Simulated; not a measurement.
Records of electronic-structure calculations.

```
! title: Lattice dynamics of VPbO3 (Pm-3m)
! method: DFT PBEsol, scalar-relativistic, plane waves, PAW; PAW set soft_1
! program: unnamed code
! settings of one run: cutoff 420 eV, 12×12×12 k-mesh, Methfessel-Paxton occupations, smearing width 0.2 eV, PAW set soft 1
! cost: 4 runs, 15 min in all on 4 threads of Arm Neoverse V2, shared host (the runs of this entry)
! notes: The runs keep the cell of 10 atoms of a magnetic order that was tried, a multiple of the chemical cell, so that Γ here also holds zone-boundary modes of the chemical cell. Some magnetic starts kept moments in single points, but the one carried on lost them, and the others were not relaxed, so the runs shown are non-magnetic; if the real compound is magnetic, its cell and modes can differ much. With no gap, or one that is small against the smearing, the frequencies hang on the k mesh and the smearing, most of all near Kohn anomalies. The phonon runs are without spin polarisation, although V often carries a moment. [rest of the remark cut]
! space group after relaxation (within 0.01 Å): Pm-3m
! volume per atom: 11.4 Å³
! electronic character: no gap on this mesh
! highest optical mode at the zone centre (no LO-TO term): 708 cm⁻¹
! lowest optical zone-centre mode: 72.9 cm⁻¹
! imaginary modes at Γ (the only wavevector solved): none
CELL_PARAMETERS angstrom
3.84546 3.84546 0.00000
3.84546 0.00000 3.84546
3.84546 0.00000 -3.84546
ATOMIC_POSITIONS crystal
V 0.50000 0.25000 0.75000
V 0.50000 0.75000 0.25000
Pb 0.00000 0.00000 0.00000
Pb 0.00000 0.50000 0.50000
O 0.50000 0.00000 0.50000
O 0.50000 0.50000 0.00000
O 0.50000 0.00000 0.00000
O 0.50000 0.50000 0.50000
O 0.00000 0.50000 0.00000
O 0.00000 0.00000 0.50000
```

[Logs are printed without paths, hosts, clocks, repeated set-up lines and the standing remarks that a program may print on its own settings, such as how far it seeks lower states.]

[Hosts, paths, dates, database ids (printed as entryN), source tags and the programs' standing remarks are cut or masked in the printed files.]
